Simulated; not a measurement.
## As (R-3m, 2 atoms in the cell) under uniaxial strain along c

Wanted: the shifts of the zone-centre modes of As (R-3m, 2 atoms in the cell) with strain.

Calculated with an electronic-structure code; DFT PBEsol, scalar-relativistic, plane waves, PAW; PAW set soft_1.

Report form: the programs' logs are mostly left out.

The database entry behind the starting cell differs from later determinations by our own check (old inner coordinate), so it need not match the best structure at ambient conditions.

### 1. Starting point

Symmetry: R-3m, No. 166, trigonal system. The conventional cell has a = 3.762 Å, b = 3.762 Å, c = 10.542 Å, α = 90.00°, β = 90.00°, γ = 120.00°. Nearest to As lie 3 As at 2.51 Å.

### 2. Relaxation

Harmonic phonons are second derivatives at a point where the forces vanish, and they are wanted at zero stress, so atoms and cell are relaxed first.

Input file input.yaml:

```yaml
crystal:
  lattice:
    - [1.8807968987, 1.0858785957, 3.5140619945]
    - [-1.8807968987, 1.0858785957, 3.5140619945]
    - [0.0, -2.1717571915, 3.5140619945]
  atoms:
    - { symbol: As, position: [0.774, 0.774, 0.774] }
    - { symbol: As, position: [0.226, 0.226, 0.226] }
kpoints:
  mp_grid: { grid: [15, 15, 15] }
hamiltonian:
  xc: pbesol
  pseudopotentials: { kind: paw, paw: { folder: soft_1 }, xc_functional: pbe }
scf:
  occupations: { method: gaussian, width: 0.1 }
output:
  forces: true
  stress: true
  eigenvalues: true
relax:
  adjacent_minimum: "off"
  f_tol: 0.005
  max_steps: 80
  cell: { stress_tol: 0.05 }
```

On the command line:

```
$ dft run input.yaml --threads 4 --pin off --max-ram 10240MiB --backend cpu --events-out ev --progress --plain --runs-dir out
```

Run time: 49 s. Hardware: 4 threads of Intel Xeon at 2.50GHz (Skylake/Cascade Lake), shared host; peak memory 0.58 GiB.

Relaxation path:

| step | energy less that of the first step (eV) | largest force component (eV/Å) | pressure (GPa) | volume (Å³) |
| --- | --- | --- | --- | --- |
| 1 | 0.0000 | 0.3683 | 0.38 | 43.06 |
| 2 | -0.0081 | 0.1707 | 0.79 | 41.25 |
| 3 | -0.0169 | 0.0696 | -0.29 | 42.02 |
| 4 | -0.0182 | 0.0090 | -0.12 | 41.83 |
| 5 | -0.0182 | 0.0021 | 0.00 | 41.72 |
| 6* | -0.0181 | 0.0023 | 0.00 | 41.72 |

Relaxation steps marked * repeat the geometry before them on a plane-wave basis chosen anew for their cell, so energy and pressure can jump there.

Forces are held to the 12 operations that the run works with; a distortion that breaks them can't arise in this run.

| conventional cell, symmetrised | before | after | change |
| --- | --- | --- | --- |
| a (Å) | 3.762 | 3.782 | +0.5 % |
| b (Å) | 3.762 | 3.782 | +0.5 % |
| c (Å) | 10.542 | 10.104 | -4.2 % |
| volume (Å³/atom) | 21.53 | 20.86 | -3.1 % |

The atoms that moved most (Å, as changes of fractional coordinates times the final cell):

| atom | dx | dy | dz | length |
| --- | --- | --- | --- | --- |
| As1 | 0.000 | 0.000 | -0.042 | 0.042 |
| As2 | 0.000 | 0.000 | 0.042 | 0.042 |

Final coordinates:

```
As
1.0
     1.89100    1.09177    3.36785
    -1.89100    1.09177    3.36785
     0.00000   -2.18354    3.36785
As
2
Direct
  0.76982 0.76982 0.76982
  0.23018 0.23018 0.23018
```

This step gave:

```yaml
pressure: 6.89e-4 GPa
volume_per_atom: 20.86 Å³
gap_on_the_k_mesh: 0 eV
```

In this step the volume went from 21.53 to 20.86 Å³/atom.

### 3. Tight relaxation

Phonons need small forces and stress, so the relaxation is finished with tight tolerances on 15×15×15 k points.

input.yaml, the sections that differ from step 2:

```yaml
crystal:
  lattice:
    - [1.8910039289, 1.0917716274, 3.3678516564]
    - [-1.8910039289, 1.0917716274, 3.3678516564]
    - [0.0, -2.1835432548, 3.3678516564]
  atoms:
    - { symbol: As, position: [0.7698241178, 0.7698241178, 0.7698241178] }
    - { symbol: As, position: [0.2301758822, 0.2301758822, 0.2301758822] }
scf:
  occupations: { method: methfessel_paxton, width: 0.2 }
relax:
  adjacent_minimum: "off"
  f_tol: 0.001
  max_steps: 60
  cell: { stress_tol: 0.01 }
# kpoints, hamiltonian, output: as in step 2
```

Elapsed: 24 s, on 4 threads; peak memory 0.57 GiB; 86 s of CPU time.

Little changed from the start: no atom moved by 0.005 Å and no cell edge by 0.1 %.

This step gave:

```yaml
pressure: 0.002749 GPa
volume_per_atom: 20.85 Å³
```

The largest force component left is 0.18 meV/Å and the pressure is 0.003 GPa, within the tolerances set. The cell now holds 20.85 Å³/atom.

### 4. Zone-centre response at rest

Phonons follow from the second derivative of the energy, found here by linear response.

The modes at rest are the reference of the series.

input.yaml, the sections that differ from step 3:

```yaml
crystal:
  lattice:
    - [1.8911108989, 1.0918333865, 3.3664164655]
    - [-1.8911108989, 1.0918333865, 3.3664164655]
    - [0.0, -2.1836667731, 3.3664164655]
  atoms:
    - { symbol: As, position: [0.7697872138, 0.7697872138, 0.7697872138] }
    - { symbol: As, position: [0.2302127862, 0.2302127862, 0.2302127862] }
output:
  eigenvalues: true
phonons:
  method: dfpt
# kpoints, hamiltonian, scf: as in step 3
# relax: removed
```

Run time: 2.1 min. Hardware: 4 threads; peak memory 2.2 GiB.

This step gave:

```
sum-rule residual before enforcement                    : 8.27e-6 eV/Å²
point group                                             : -3m
highest optical mode at the zone centre (no LO-TO term) : 236.0 cm⁻¹
lowest optical zone-centre mode                         : 164.9 cm⁻¹
```

Patterns of degenerate modes are one choice out of their space. Modes at Γ:

| mode | frequency (cm⁻¹) | symmetry |
| --- | --- | --- |
| 1 | 0.0 | acoustic |
| 2 | 0.0 | acoustic |
| 3 | 0.0 | acoustic |
| 4 | 164.9 | Eg |
| 5 | 164.9 | Eg |
| 6 | 236.0 | A1g |

Displacements in mode 4 (164.9 cm⁻¹), the largest set to 1:
```
As1  0.00  1.00  0.00
As2  0.00 -1.00  0.00
```

Displacements in mode 6 (236.0 cm⁻¹), the largest set to 1:
```
As1  0.00  0.00 -1.00
As2  0.00  0.00  1.00
```

Before it was imposed, the acoustic sum rule was missed by 8.3e-6 eV/Å². Small misses are needed for a sound result but don't prove that mesh and cutoff are converged. The lowest optical mode is real, 165 cm⁻¹.

### 5. Relaxation of a member: uniaxial strain of +4 % along c

The cell takes a uniaxial strain of +4 % along c. The strained length and the angles are held, while the rest of the cell and the atoms relax.

input.yaml, the sections that differ from step 4:

```yaml
crystal:
  lattice:
    - [1.882795307, 1.0870323773, 3.5010731241]
    - [-1.882795307, 1.0870323773, 3.5010731241]
    - [0.0, -2.1740647547, 3.501073124]
  atoms:
    - { symbol: As, position: [0.771238638, 0.7712386381, 0.771238638] }
    - { symbol: As, position: [0.228761362, 0.2287613619, 0.228761362] }
  conventional_axes: [[1, -1, 0], [0, 1, -1], [1, 1, 1]]
output:
  forces: true
  stress: true
  eigenvalues: true
relax:
  adjacent_minimum: "off"
  f_tol: 0.001
  max_steps: 60
  cell: { stress_tol: 0.01, fix: [c, angles] }
# kpoints, hamiltonian, scf: as in step 4
# phonons: removed
```

It took 1.9 min on 4 threads; peak memory 0.91 GiB.

The steps of the relaxation:

| step | energy less that of the first step (eV) | largest force component (eV/Å) | pressure (GPa) | volume (Å³) |
| --- | --- | --- | --- | --- |
| 1 | 0.0000 | 0.0920 | -1.00 | 42.99 |
| 2 | -0.0006 | 0.0331 | -0.48 | 42.90 |
| 3 | -0.0007 | 0.0027 | -0.46 | 42.83 |
| 4 | -0.0007 | 0.0005 | -0.51 | 42.86 |
| 5* | -0.0007 | 0.0005 | -0.51 | 42.86 |

Relaxation steps marked * repeat the geometry before them on a plane-wave basis chosen anew for their cell, so energy and pressure can jump there.

| conventional cell, symmetrised | before | after | change |
| --- | --- | --- | --- |
| a (Å) | 3.766 | 3.760 | -0.2 % |
| b (Å) | 3.766 | 3.760 | -0.2 % |
| c (Å) | 10.503 | 10.503 | +0.0 % |
| volume (Å³/atom) | 21.50 | 21.43 | -0.3 % |

The relaxed structure:

```xyz
2
Lattice="1.8799 1.0853 3.5011 -1.8799 1.0853 3.5011 0.0000 -2.1707 3.5011" Properties=species:S:1:pos:R:3 pbc="T T T"
As    0.0000    0.0000    8.1054
As    0.0000    0.0000    2.3979
```

Numbers from this step:

* pressure: -0.5091 GPa
* volume per atom: 21.43 Å³

The largest force component left is 0.48 meV/Å.

### 6. Modes of this member: uniaxial strain of +4 % along c

The zone-centre modes follow for uniaxial strain of +4 % along c.

input.yaml, the sections that differ from step 5:

```yaml
crystal:
  lattice:
    - [1.8798723767, 1.0853448227, 3.5010731241]
    - [-1.8798723767, 1.0853448227, 3.5010731241]
    - [0.0, -2.1706896455, 3.501073124]
  atoms:
    - { symbol: As, position: [0.7717018818, 0.7717018818, 0.7717018818] }
    - { symbol: As, position: [0.2282981182, 0.2282981182, 0.2282981182] }
output:
  eigenvalues: true
phonons:
  method: dfpt
# kpoints, hamiltonian, scf: as in step 5
# relax: removed
```

The job ended after 2.1 min (4 threads; peak memory 2.3 GiB).

This step gave:

| Property | Result |
| --- | --- |
| sum-rule residual before enforcement | 4.38e-6 eV/Å² |
| highest optical mode at the zone centre (no LO-TO term) | 240.5 cm⁻¹ |
| lowest optical zone-centre mode | 178.4 cm⁻¹ |

Patterns of degenerate modes are one choice out of their space. Modes at Γ:

| mode | frequency (cm⁻¹) | symmetry |
| --- | --- | --- |
| 1 | 0.0 | acoustic |
| 2 | 0.0 | acoustic |
| 3 | 0.0 | acoustic |
| 4 | 178.4 | Eg |
| 5 | 178.4 | Eg |
| 6 | 240.5 | A1g |

The lowest optical mode is real, 178 cm⁻¹, and the highest lies at 240.5 cm⁻¹.

### 7. A member of the series: uniaxial strain of -4 % along c

The cell takes a uniaxial strain of -4 % along c. The strained length and the angles are held, while the rest of the cell and the atoms relax.

input.yaml, the sections that differ from step 6:

```yaml
crystal:
  lattice:
    - [1.9003707208, 1.0971795472, 3.2317598069]
    - [-1.9003707208, 1.0971795472, 3.2317598069]
    - [0.0, -2.1943590945, 3.2317598068]
  atoms:
    - { symbol: As, position: [0.7683230081, 0.7683230073, 0.7683230081] }
    - { symbol: As, position: [0.2316769919, 0.2316769927, 0.2316769919] }
  conventional_axes: [[1, -1, 0], [0, 1, -1], [1, 1, 1]]
output:
  forces: true
  stress: true
  eigenvalues: true
relax:
  adjacent_minimum: "off"
  f_tol: 0.001
  max_steps: 60
  cell: { stress_tol: 0.01, fix: [c, angles] }
# kpoints, hamiltonian, scf: as in step 6
# phonons: removed
```

It took 79 s on 4 threads; peak memory 0.91 GiB; 4.8 min of CPU time.

Relaxation path:

| step | energy less that of the first step (eV) | largest force component (eV/Å) | pressure (GPa) | volume (Å³) |
| --- | --- | --- | --- | --- |
| 1 | 0.0000 | 0.0795 | 1.36 | 40.43 |
| 2 | -0.0006 | 0.0044 | 0.79 | 40.59 |
| 3 | -0.0006 | 0.0004 | 0.83 | 40.57 |
| 4* | -0.0006 | 0.0004 | 0.83 | 40.57 |

Relaxation steps marked * repeat the geometry before them on a plane-wave basis chosen anew for their cell, so energy and pressure can jump there.

| conventional cell, symmetrised | before | after | change |
| --- | --- | --- | --- |
| a (Å) | 3.801 | 3.808 | +0.2 % |
| b (Å) | 3.801 | 3.808 | +0.2 % |
| c (Å) | 9.695 | 9.695 | +0.0 % |
| volume (Å³/atom) | 20.22 | 20.29 | +0.4 % |

The relaxed structure:

```
As
1.0
     1.90376    1.09914    3.23176
    -1.90376    1.09914    3.23176
     0.00000   -2.19827    3.23176
As
2
Direct
  0.76783 0.76783 0.76783
  0.23217 0.23217 0.23217
```

Numbers from this step:

```yaml
pressure: 0.8280 GPa
volume_per_atom: 20.29 Å³
```

The largest force component left is 0.37 meV/Å.

### 8. Zone-centre modes of the member: uniaxial strain of -4 % along c

The zone-centre modes follow for uniaxial strain of -4 % along c.

input.yaml, the sections that differ from step 7:

```yaml
crystal:
  lattice:
    - [1.9037613668, 1.0991371375, 3.2317598069]
    - [-1.9037613668, 1.0991371375, 3.2317598069]
    - [0.0, -2.1982742752, 3.2317598068]
  atoms:
    - { symbol: As, position: [0.7678340074, 0.7678340074, 0.7678340074] }
    - { symbol: As, position: [0.2321659926, 0.2321659926, 0.2321659926] }
output:
  eigenvalues: true
phonons:
  method: dfpt
# kpoints, hamiltonian, scf: as in step 7
# relax: removed
```

Elapsed: 1.9 min, on 4 threads; peak memory 2.2 GiB.

This step gave:

```
sum-rule residual before enforcement                    : 1.77e-5 eV/Å²
highest optical mode at the zone centre (no LO-TO term) : 222.4 cm⁻¹
lowest optical zone-centre mode                         : 140.7 cm⁻¹
```

Patterns of degenerate modes are one choice out of their space. Modes at Γ:

| mode | frequency (cm⁻¹) | symmetry |
| --- | --- | --- |
| 1 | 0.0 | acoustic |
| 2 | 0.0 | acoustic |
| 3 | 0.0 | acoustic |
| 4 | 140.7 | Eg |
| 5 | 140.7 | Eg |
| 6 | 222.4 | A1g |

Displacements in mode 5 (140.7 cm⁻¹), the largest set to 1:
```
As1  0.00 -1.00  0.00
As2  0.00  1.00  0.00
```

Displacements in mode 6 (222.4 cm⁻¹), the largest set to 1:
```
As1  0.00  0.00  1.00
As2  0.00  0.00 -1.00
```

The lowest optical mode is real, 141 cm⁻¹, and the highest lies at 222.4 cm⁻¹.

Between step 4 and this run (strain -4 %) the value for the highest optical mode at the zone centre (no LO-TO term) moves from 236 cm⁻¹ to 222 cm⁻¹ (-6 %).

### 9. The series together

The members are set side by side, also those not shown above.

Stress is positive in compression; energies are extrapolated to zero smearing, and E0 is that at rest; the edges not held and the atoms are relaxed in each cell; all runs use 15×15×15 k points and Methfessel-Paxton smearing of 0.2 eV. State of the crystal along the series:

| strain (%) | stress along the axis (GPa) | free strain along a (%) | free strain along b (%) | E - E0 (meV/atom) |
| --- | --- | --- | --- | --- |
| -4 | 2.481 | 0.6689 | 0.6689 | 6.14 |
| -3 | 1.783 | 0.4896 | 0.4896 | 3.338 |
| -2 | 1.131 | 0.3198 | 0.3198 | 1.434 |
| -1 | 0.5329 | 0.1576 | 0.1576 | 0.3482 |
| 0 | -0.006234 | 0 | 0 | 0 |
| 1 | -0.4919 | -0.1439 | -0.1439 | 0.3189 |
| 2 | -0.9043 | -0.2912 | -0.2912 | 1.225 |
| 3 | -1.247 | -0.4397 | -0.4397 | 2.631 |
| 4 | -1.519 | -0.5943 | -0.5943 | 4.449 |

Optical modes are counted from below at rest and tracked from member to member by their patterns, and modes that stay within 0.3 cm⁻¹ of each other stand once; labels, where given, are those at rest; the edges not held and the atoms are relaxed in each cell; all runs use 15×15×15 k points and Methfessel-Paxton smearing of 0.2 eV. Optical modes along the series:

| strain (%) | optical mode 1 Eg (cm⁻¹) | optical mode 2 A1g (cm⁻¹) |
| --- | --- | --- |
| -4 | 140.7 | 222.4 |
| -3 | 148.7 | 226.1 |
| -2 | 155 | 229.6 |
| -1 | 160.3 | 232.9 |
| 0 | 164.9 | 236 |
| 1 | 168.9 | 238.3 |
| 2 | 172.4 | 239.8 |
| 3 | 175.5 | 240.5 |
| 4 | 178.4 | 240.5 |

Value and slope at zero strain of a cubic (a lower polynomial where under five rows exist) through the rows within 2 % of rest. Slopes at rest:

| mode | frequency (cm⁻¹) | shift per percent of strain (cm⁻¹) | shift per GPa of compressive stress (cm⁻¹) |
| --- | --- | --- | --- |
| optical mode 1 Eg | 164.9 | 4.31 | -8.39 |
| optical mode 2 A1g | 235.9 | 2.71 | -5.28 |

### 10. Results

* members: 9
* highest optical mode at the zone centre (no LO-TO term), at rest: 236.0 cm⁻¹
* Young’s modulus along c: 51.4 GPa
* optical mode 1 Eg, shift per percent: 4.31 cm⁻¹
* optical mode 2 A1g, shift per percent: 2.71 cm⁻¹

**Reading.** The stress changes by 0.51 GPa for each percent, a Young’s modulus of 51 GPa along c. For each percent the free edge responds with -0.15 %. Within 2 % of rest optical mode 2 A1g bends away from a straight line, so a single slope holds only near rest. The fastest shift in the table of slopes is 4.3 cm⁻¹ for each percent (optical mode 1 Eg), or -8.4 cm⁻¹ for each GPa of compressive stress. For small strain, the measured shift of a line that Raman or infrared light can see, divided by its slope, estimates the stress, if the state of stress is of this kind. These are harmonic frequencies at zero temperature: anharmonic shifts, linewidths and thermal expansion are left out. With no gap, or one that is small against the smearing, the frequencies hang on the k mesh and the smearing, most of all near Kohn anomalies. The PAW files were made for PBE; the program adapts parts of them to the functional of the run, but their partial waves stay those of PBE, an approximation that was not tested in this session. Only the zone centre was solved, so an instability at another wavevector cannot show here.

[Logs are printed without paths, hosts, clocks, repeated set-up lines and the standing remarks that a program may print on its own settings, such as how far it seeks lower states.]

[Hosts, paths, dates, database ids (printed as entryN), source tags and the programs' standing remarks are cut or masked in the printed files.]
